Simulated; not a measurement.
## O_C (0) in a 54-atom cell of SiC (F-43m)

Aim: the structure, spin and electronic states of O_C in SiC (F-43m) with charge 0. The model is a cell of 54 host atoms with 1 C taken out and 1 O put in.

Calculated with an electronic-structure code; plane-wave PAW DFT, r2SCAN; relaxation and single points of a defect supercell.

## Step 1: The starting structure

The cell holds 54 atoms: 27 Si, 26 C and 1 O. Cell: a = 9.242 Å, b = 9.242 Å, c = 9.242 Å, α = 60.0°, β = 60.0°, γ = 60.0°. It derives from SiC (space group F-43m). Nearest the centre at fractional (0.417, 0.417, 0.417): O28 at 0.00 Å, Si29 at 1.89 Å, Si33 at 1.89 Å, Si45 at 1.89 Å, Si27 at 1.89 Å, C46 at 3.08 Å, C34 at 3.08 Å, C16 at 3.08 Å.

Known beforehand: the electronic dielectric constant, 7.06, and the static one, 10.43, computed on the host (DFPT, PBEsol, on the r2SCAN cell), and a cell off the functional's own equilibrium shifts the ionic part.

The cell's shortest repeat is 9.2 Å.

## Step 2: Relaxing the atoms, r2SCAN

Random displacements of about 0.05 Å break the site symmetry at the start, so that the relaxation can reach a distorted minimum if there is one. Forces are taken on a 2×2×2 shifted mesh.

q0.relax/input.yaml reads:

```yaml
crystal:
  lattice:
    - [0.0, 6.53488873, 6.53488873]
    - [6.53488873, 0.0, 6.53488873]
    - [6.53488873, 6.53488873, 0.0]
  atoms:
    - { symbol: Si, position: [0.0, 0.0, 0.0] }
    - { symbol: C, position: [0.08333333, 0.08333333, 0.08333333] }
    - { symbol: Si, position: [0.0, 0.0, 0.33333333] }
    - { symbol: C, position: [0.08333333, 0.08333333, 0.41666667] }
    - { symbol: Si, position: [0.0, 0.0, 0.66666667] }
    - { symbol: C, position: [0.08333333, 0.08333333, 0.75] }
    - { symbol: Si, position: [0.0, 0.33333333, 0.0] }
    - { symbol: C, position: [0.08333333, 0.41666667, 0.08333333] }
    - { symbol: Si, position: [0.0, 0.33333333, 0.33333333] }
    - { symbol: C, position: [0.08333333, 0.41666667, 0.41666667] }
    - { symbol: Si, position: [0.0, 0.33333333, 0.66666667] }
    - { symbol: C, position: [0.08333333, 0.41666667, 0.75] }
    - { symbol: Si, position: [0.0, 0.66666667, 0.0] }
    - { symbol: C, position: [0.08333333, 0.75, 0.08333333] }
    - { symbol: Si, position: [0.0, 0.66666667, 0.33333333] }
    - { symbol: C, position: [0.08333333, 0.75, 0.41666667] }
    - { symbol: Si, position: [0.0, 0.66666667, 0.66666667] }
    - { symbol: C, position: [0.08333333, 0.75, 0.75] }
    - { symbol: Si, position: [0.33333333, 0.0, 0.0] }
    - { symbol: C, position: [0.41666667, 0.08333333, 0.08333333] }
    - { symbol: Si, position: [0.33333333, 0.0, 0.33333333] }
    - { symbol: C, position: [0.41666667, 0.08333333, 0.41666667] }
    - { symbol: Si, position: [0.33333333, 0.0, 0.66666667] }
    - { symbol: C, position: [0.41666667, 0.08333333, 0.75] }
    - { symbol: Si, position: [0.33333333, 0.33333333, 0.0] }
    - { symbol: C, position: [0.41666667, 0.41666667, 0.08333333] }
    - { symbol: Si, position: [0.33333333, 0.33333333, 0.33333333] }
    - { symbol: O, position: [0.41666667, 0.41666667, 0.41666667] }
    - { symbol: Si, position: [0.33333333, 0.33333333, 0.66666667] }
    - { symbol: C, position: [0.41666667, 0.41666667, 0.75] }
    - { symbol: Si, position: [0.33333333, 0.66666667, 0.0] }
    - { symbol: C, position: [0.41666667, 0.75, 0.08333333] }
    - { symbol: Si, position: [0.33333333, 0.66666667, 0.33333333] }
    - { symbol: C, position: [0.41666667, 0.75, 0.41666667] }
    - { symbol: Si, position: [0.33333333, 0.66666667, 0.66666667] }
    - { symbol: C, position: [0.41666667, 0.75, 0.75] }
    - { symbol: Si, position: [0.66666667, 0.0, 0.0] }
    - { symbol: C, position: [0.75, 0.08333333, 0.08333333] }
    - { symbol: Si, position: [0.66666667, 0.0, 0.33333333] }
    - { symbol: C, position: [0.75, 0.08333333, 0.41666667] }
    - { symbol: Si, position: [0.66666667, 0.0, 0.66666667] }
    - { symbol: C, position: [0.75, 0.08333333, 0.75] }
    - { symbol: Si, position: [0.66666667, 0.33333333, 0.0] }
    - { symbol: C, position: [0.75, 0.41666667, 0.08333333] }
    - { symbol: Si, position: [0.66666667, 0.33333333, 0.33333333] }
    - { symbol: C, position: [0.75, 0.41666667, 0.41666667] }
    - { symbol: Si, position: [0.66666667, 0.33333333, 0.66666667] }
    - { symbol: C, position: [0.75, 0.41666667, 0.75] }
    - { symbol: Si, position: [0.66666667, 0.66666667, 0.0] }
    - { symbol: C, position: [0.75, 0.75, 0.08333333] }
    - { symbol: Si, position: [0.66666667, 0.66666667, 0.33333333] }
    - { symbol: C, position: [0.75, 0.75, 0.41666667] }
    - { symbol: Si, position: [0.66666667, 0.66666667, 0.66666667] }
    - { symbol: C, position: [0.75, 0.75, 0.75] }
  host:
    repeats: [3, 3, 3]
    atoms:
      - { symbol: Si, position: [0.0, 0.0, 0.0] }
      - { symbol: C, position: [0.25, 0.25, 0.25] }
basis:
  ecutwfc: 500
  xc_grid: 2
hamiltonian:
  xc: r2scan
  pseudopotentials: { kind: paw, paw: { folder: soft_1 } }
kpoints:
  mp_grid: { grid: [2, 2, 2], shift: [0.5, 0.5, 0.5] }
scf:
  occupations: { method: fixed }
  max_iter: 60
output:
  forces: true
  charged_corrections:
    epsilon: 7.06
    static_epsilon: 10.43
    defect_position: [0.416667, 0.416667, 0.416667]
relax:
  f_tol: 0.02
  max_steps: 80
  random_displacement: { amplitude: 0.05, seed: 6036 }
checkpoint:
  write: "../q0.relax.run"
  compress: false
  write_wavefunctions: true
  write_every: 100000
```

Command:

```console
$ dft run input.yaml --threads 4 --pin off --max-ram 7536MiB --backend cpu --events-out ev --progress --plain --runs-dir out
```

Numbers of over 12 decimals in the logs are rounded to 6 here.

What it wrote:

```text
[... repeated set-up lines and file paths are left out, and long positions are rounded to six places ...]
Engine: dft, aarch64-unknown-linux-gnu
Pseudopotentials: kind: paw
Pseudopotential: Si, paw, valence charge 4, recommended cutoff 500 eV (meta_gga), soft_1/Si.paw
Pseudopotential: C, paw, valence charge 4, recommended cutoff 500 eV (meta_gga), soft_1/C.paw
Pseudopotential: O, paw, valence charge 6, recommended cutoff 500 eV (meta_gga), soft_1/O.paw
Functional definition: r2SCAN
  parameter k0 = 0.174
  parameter k1 = 0.065
  parameter a1 = 4.9479
  exchange = r2scan_x(k0 = k0, k1 = k1, a1 = a1)
  correlation = r2scan_c
Crystal: 54 atoms, lattice volume = 558.142 Å³
Basis set: ecut = 500 eV, 14163 PW (Γ), exchange–correlation on 144×144×144 points (8 copies of the dense FFT grid, shifted against one another)
Bands: 163, of which v1, the nominal top of the filled ones, is band 109 counted from 1 (108 counted from 0)
Symmetry: 1 space group operations
k-points: 4 of 8 (time reversal used)
Non-local potential: Si, projectors of the file, l = 0: 2, l = 1: 2, l = 2: 1
Non-local potential: C, projectors of the file, l = 0: 2, l = 1: 2, l = 2: 1
Non-local potential: O, projectors of the file, l = 0: 2, l = 1: 2, l = 2: 1
PAW form: soft (Blöchl's): semilocal exchange-correlation on the pseudo side does not see the compensation charge
PAW frozen core: Si, regenerated for the run's functional (the file was generated under x = pbe(κ = 0.804, μ = 0.219515), c = pbe(β = 0.066725))
PAW frozen core: C, regenerated for the run's functional (the file was generated under x = pbe(κ = 0.804, μ = 0.219515), c = pbe(β = 0.066725))
PAW frozen core: O, regenerated for the run's functional (the file was generated under x = pbe(κ = 0.804, μ = 0.219515), c = pbe(β = 0.066725))
PAW one-centre angular grid: Si, 302 points (default); XC on 160 Gauss nodes
PAW one-centre angular grid: C, 302 points (default); XC on 219 of its mesh's 2255 points in the sphere
PAW one-centre angular grid: O, 302 points (default); XC on 160 Gauss nodes
Initial density: superposition of atomic densities (chi_scale 0.1, normalization cell, long waves kept (reshape's long-wave potential 0.36 eV rms))
Initial wavefunctions: pseudopotential atomic-orbital guess
Functional: x = r2scan, c = r2scan; τ floored in thin density (d = 2e-4 eV/Å³)
SCF iter   1: F=—  HF=-24416.106147 eV  |F-HF|=—  |Δ(HF+E_count)|=         —  Δρ=1.39e-1  dr2=1.57e2  dr2_τ=1.41e1  ethr=3.10e-3  ⟨swp⟩=5.0  Hψ=2277  notcnv=0  defer=207
preconditioner: auto → Resta (q_TF=auto, 2.333 Å⁻¹)  ε∞=3.9  [insulator: Δε(μ)=0.137 eV  Ē_g=13.661 eV  n_scr=112 (ndim 8)  ℏωp=23.2 eV  f_vac=0.000  ε∞_Penn≈3.9]
SCF iter   2: F=—  HF=-24377.895434 eV  |F-HF|=—  |Δ(HF+E_count)|=    3.82e1  Δρ=5.32e-2  dr2=1.56e1  dr2_τ=1.93e0  ethr=3.10e-3  ⟨swp⟩=4.8  Hψ=1855  notcnv=0  defer=201
SCF iter   3: F=—  HF=-24377.454737 eV  |F-HF|=—  |Δ(HF+E_count)|=   4.41e-1  Δρ=2.22e-2  dr2=2.09e0  dr2_τ=1.70e-1  ethr=3.10e-3  ⟨swp⟩=3.0  Hψ=1152  notcnv=0  defer=208
SCF iter   4: F=—  HF=-24377.644626 eV  |F-HF|=—  |Δ(HF+E_count)|=   1.90e-1  Δρ=9.28e-3  dr2=3.45e-1  dr2_τ=3.93e-2  ethr=9.60e-4  ⟨swp⟩=3.0  Hψ=932  notcnv=0  defer=206
SCF iter   5: F=—  HF=-24377.654899 eV  |F-HF|=—  |Δ(HF+E_count)|=   1.03e-2  Δρ=1.27e-3  dr2=7.20e-3  dr2_τ=6.70e-4  ethr=1.58e-4  ⟨swp⟩=2.8  Hψ=1022  notcnv=0  defer=208
SCF iter   6: F=—  HF=-24377.657381 eV  |F-HF|=—  |Δ(HF+E_count)|=   2.48e-3  Δρ=4.25e-4  dr2=8.36e-4  dr2_τ=3.65e-5  ethr=3.30e-6  ⟨swp⟩=2.8  Hψ=854  notcnv=0  defer=208
SCF iter   7: F=—  HF=-24377.657740 eV  |F-HF|=—  |Δ(HF+E_count)|=   3.59e-4  Δρ=8.22e-5  dr2=3.26e-5  dr2_τ=3.65e-6  ethr=3.84e-7  ⟨swp⟩=2.0  Hψ=905  notcnv=0  defer=208
SCF iter   8: F=-24377.657747 eV  HF=-24377.657748 eV  |F-HF|=8.94e-7  |Δ(HF+E_count)|=   7.87e-6  Δρ=2.24e-5  dr2=3.05e-6  dr2_τ=3.31e-7  ethr=4.59e-9  ⟨swp⟩=5.0  Hψ=2225  notcnv=0
SCF 1 converged in 8 iterations: F = -24377.657747 eV  dr2 = 3.05e-6
  greatest PAW one-centre occupation: 0.889 electrons in one spin orbital (limit 2), on the O atom at site 27 (counted from 0), in its partial waves of l = 0
relax step   1: F+E_penalty+E_count = -24377.65774688 eV  Δ(F+E_penalty+E_count) = +0.000e0 eV  max|allowed force component| = 3.409e0 eV/Å  Δτ_max = 0.0000 Å  (8 SCF iters, dr2 threshold 1.00e-5 eV, accepted)
[... the SCF cycles and remarks between the steps are left out from here to the last step ...]
relax step   2: F+E_penalty+E_count = -24379.81488268 eV  Δ(F+E_penalty+E_count) = -2.157e0 eV  max|allowed force component| = 1.766e0 eV/Å  Δτ_max = 0.0963 Å  (6 SCF iters, dr2 threshold 1.00e-4 eV, accepted)
relax step   3: F+E_penalty+E_count = -24380.62120417 eV  Δ(F+E_penalty+E_count) = -8.063e-1 eV  max|allowed force component| = 6.980e-2 eV/Å  Δτ_max = 0.0931 Å  (6 SCF iters, dr2 threshold 1.00e-4 eV, accepted)
relax step   4: F+E_penalty+E_count = -24380.62300545 eV  Δ(F+E_penalty+E_count) = -1.801e-3 eV  max|allowed force component| = 5.558e-2 eV/Å  Δτ_max = 0.0127 Å  (6 SCF iters, accepted)
relax step   5: F+E_penalty+E_count = -24380.62348225 eV  Δ(F+E_penalty+E_count) = -4.768e-4 eV  max|allowed force component| = 3.532e-2 eV/Å  Δτ_max = 0.0082 Å  (6 SCF iters, accepted)
relax step   6: F+E_penalty+E_count = -24380.62362540 eV  Δ(F+E_penalty+E_count) = -1.431e-4 eV  max|allowed force component| = 1.780e-2 eV/Å  Δτ_max = 0.0029 Å  (3 SCF iters, dr2 threshold 5.04e-7 eV, accepted)
iter 1 solved again at ethr=1.55e-10 eV; its pass at ethr=3.10e-3 eV (dr2=3.38e-7 eV) is discarded
SCF iter   1: F=—  HF=-24380.623625 eV  |F-HF|=—  |Δ(HF+E_count)|=         —  Δρ=9.58e-6  dr2=3.38e-7  dr2_τ=3.02e-8  ethr=1.55e-10  ⟨swp⟩=1.0  Hψ=1536  notcnv=0  defer=203
SCF iter   2: F=—  HF=-24380.623625 eV  |F-HF|=—  |Δ(HF+E_count)|=   1.08e-7  Δρ=5.43e-6  dr2=1.02e-7  dr2_τ=4.98e-9  ethr=1.55e-10  ⟨swp⟩=2.0  Hψ=896  notcnv=0  defer=203
SCF iter   3: F=-24380.623625 eV  HF=-24380.623625 eV  |F-HF|=1.02e-8  |Δ(HF+E_count)|=   7.73e-8  Δρ=2.79e-6  dr2=3.38e-8  dr2_τ=3.89e-9  ethr=4.59e-11  ⟨swp⟩=5.0  Hψ=1980  notcnv=0
SCF 7 converged in 3 iterations: F = -24380.623625 eV  dr2 = 3.38e-8
relax step   7: F+E_penalty+E_count = -24380.62362548 eV  Δ(F+E_penalty+E_count) = -8.334e-8 eV  max|allowed force component| = 1.790e-2 eV/Å  Δτ_max = 0.0000 Å  (3 SCF iters, accepted)
NSCF: frozen V_eff on 4 k-points
the band table was solved once a step of the walk had ended and its energy, with any forces and stress, was formed, with the checks that follow a solve (3809 applications of the Hamiltonian). They found nothing against the state; [...]
iter 1 solved again at ethr=1.55e-11 eV; its pass at ethr=3.10e-3 eV (dr2=3.38e-8 eV) is discarded
SCF iter   1: F=—  HF=-24380.623625 eV  |F-HF|=—  |Δ(HF+E_count)|=         —  Δρ=2.79e-6  dr2=3.38e-8  dr2_τ=3.89e-9  ethr=1.55e-11  ⟨swp⟩=1.0  Hψ=1820  notcnv=0
SCF iter   2: F=-24380.623625 eV  HF=-24380.623625 eV  |F-HF|=2.94e-9  |Δ(HF+E_count)|=   1.38e-9  Δρ=1.18e-6  dr2=5.86e-9  dr2_τ=7.36e-10  ethr=1.55e-11  ⟨swp⟩=4.0  Hψ=1868  notcnv=0
SCF 8 converged in 2 iterations: F = -24380.623625 eV  dr2 = 5.86e-9
NSCF: frozen V_eff on 4 k-points
the band table was solved once a step of the walk had ended and its energy, with any forces and stress, was formed, with the checks that follow a solve (2455 applications of the Hamiltonian). They found nothing against the state; [...]
SCF converged after 2 iterations
Free energy (F): -24380.623625 eV
Harris-Foulkes:  -24380.623625 eV  (|F-HF|=2.94e-9)
Internal energy: -24380.623625 eV  (E = F + TS)
E sigma→0 (E₀):  -24380.623625 eV
Fermi energy:    11.361999 eV
--- Per-component energies (eV) ---
  E_band       = 665.470244
  E_kinetic    = 3690.968278
  E_local      = -2849.195719  (includes V_loc(G=0)·N_el)
  E_nonlocal   = 1214.218592
  E_hartree    = 982.535113
  E_xc         = -2761.739959
  E_vxc        = -3218.484989  (∫ρ·V_xc dr)
  E_paw        = -16799.856736  (= ΣΔE_a)
  E_vpaw       = -288.978169  (= ΣTr[D̂ρ^β])
  E_aug_tail   = 0.000642  (compensation charges beyond the density's cutoff)
  E_vtau       = 151.870835  (kinetic-family band-sum trace: ∫τ·v_τ [+ j·A + Jᵃ·Aᵃ] dr)
  E_ewald      = -7854.814082
  E_core_change = -2.739756  (= ΣΔE_core)
  E_smearing   = -0.000000  (= −TS)
  E_closure    = 0.000000  (closes the sum)
  Σ components = -24380.623625   (vs F -24380.623625, Δ=0.00e0)
--- Forces (eV/Å), atoms counted from 1 ---
  atom   1  Si     0.00026901    -0.00070335    -0.00155531
  atom   2  C     -0.00114925     0.00124448    -0.00097178
  [... 9 atoms left out ...]
  atom  12  C      0.00078019    -0.00182827    -0.00363275
  [... 3 atoms left out ...]
  atom  16  C      0.00160145     0.00019986    -0.00155811
  [... 10 atoms left out ...]
  atom  27  Si     0.01098813     0.00407129     0.01794400
  atom  28  O     -0.00465916    -0.00674570    -0.00522910
  atom  29  Si     0.00857552     0.00145844     0.00596004
  atom  30  C     -0.00478490    -0.00260031    -0.00199736
  [... 2 atoms left out ...]
  atom  33  Si    -0.00051988     0.00236046     0.00717931
  atom  34  C     -0.00286879    -0.00205332    -0.00551598
  [... 10 atoms left out ...]
  atom  45  Si     0.00051229     0.00003067     0.01343096
  atom  46  C     -0.00170878    -0.00277291    -0.00775182
  [... 8 atoms left out ...]
  max |Σ_I F_I| component: 5.57e-3 eV/Å
--- Band table (eV) ---
  k-point 0: bands = ["-12.3113", "-6.5935", "-5.5574", "-4.9592", [... 155 left out ...] "17.8517", "18.1126", "18.1331", "18.1336"]
  k-point 1: bands = ["-12.3112", "-6.2571", "-5.8966", "-5.5266", [... 155 left out ...] "17.8957", "17.9404", "17.9880", "18.1130"]
  [... further k-points left out ...]
--- Relaxed structure (7 steps of the walk, 7 accepted, 0 SCFs on fresh bases) ---
  F+E_penalty+E_count = -24380.62362548 eV   max|allowed force component| = 1.790e-2 eV/Å
  atoms:
    - { symbol: Si, position: [-0.000773, 0.000459, 5.875744248372478e-6] }
    - { symbol: C, position: [0.082556, 0.083811, 0.083356] }
    [... 9 atoms left out ...]
    - { symbol: C, position: [0.082799, 0.417904, 0.748936] }
    [... 3 atoms left out ...]
    - { symbol: C, position: [0.082750, 0.749404, 0.417463] }
    [... 10 atoms left out ...]
    - { symbol: Si, position: [0.327449, 0.328642, 0.328266] }
    - { symbol: O, position: [0.415914, 0.416871, 0.416614] }
    - { symbol: Si, position: [0.326984, 0.328149, 0.683495] }
    - { symbol: C, position: [0.416706, 0.417938, 0.748892] }
    [... 2 atoms left out ...]
    - { symbol: Si, position: [0.326901, 0.684057, 0.327718] }
    - { symbol: C, position: [0.416716, 0.749349, 0.417495] }
    [... 10 atoms left out ...]
    - { symbol: Si, position: [0.682582, 0.328191, 0.327825] }
    - { symbol: C, position: [0.748096, 0.417951, 0.417486] }
    [... 8 atoms left out ...]
```

Elapsed: 2.4 min, on 4 threads of Arm Neoverse V2, shared host; peak memory 2.6 GiB; 9.6 min of CPU time.

The steps of the relaxation:

```
step  energy less that of the first step (eV)  largest force component (eV/Å)
   1                                   0.0000                          3.4092
   2                                  -2.1571                          1.7661
   3                                  -2.9635                          0.0698
   4                                  -2.9653                          0.0556
   5                                  -2.9657                          0.0353
   6                                  -2.9659                          0.0178
   7                                  -2.9659                          0.0179
```

The atoms that moved most (Å, from the sites as typed, ahead of the random displacement, the mean shift of all atoms taken out):

```
atom      dx      dy      dz  length
Si33   0.072  -0.076   0.072   0.127
Si29   0.071   0.072  -0.075   0.126
Si45  -0.075   0.071   0.071   0.125
Si27  -0.069  -0.069  -0.069   0.119
 Si9  -0.011   0.000   0.000   0.011
Si25   0.000   0.000  -0.011   0.011
Si21   0.000  -0.011   0.000   0.011
Si19   0.010   0.000   0.000   0.010
```

The largest force component ends at 0.0179 eV/Å, within the tolerance of 0.02 eV/Å. The energy fell by 2.97 eV, counted from the randomly displaced start.

Neighbours of O28 at the end:

```
atom  distance (Å)
Si27         2.000
Si45         2.012
Si29         2.014
Si33         2.016
 C22         3.068
 C26         3.069
 C10         3.069
 C40         3.073
 C24         3.074
 C44         3.074
 C12         3.075
 C32         3.076
 C16         3.076
 C46         3.079
 C30         3.079
 C34         3.080
```

(Part 1 of 2 ends here.)

[Logs are printed without paths, hosts, clocks, repeated set-up lines and the standing remarks that a program may print on its own settings, such as how far it seeks lower states.]

[Hosts, paths, dates, database ids (printed as entryN), source tags and the programs' standing remarks are cut or masked in the printed files.]

[A defect's name tells the site on which it was built; relaxed atoms can leave that site.]

[For some hosts the program warned that the k-mesh of the response run may be too coarse for force constants and the static dielectric constant; such warnings are not shown here.]
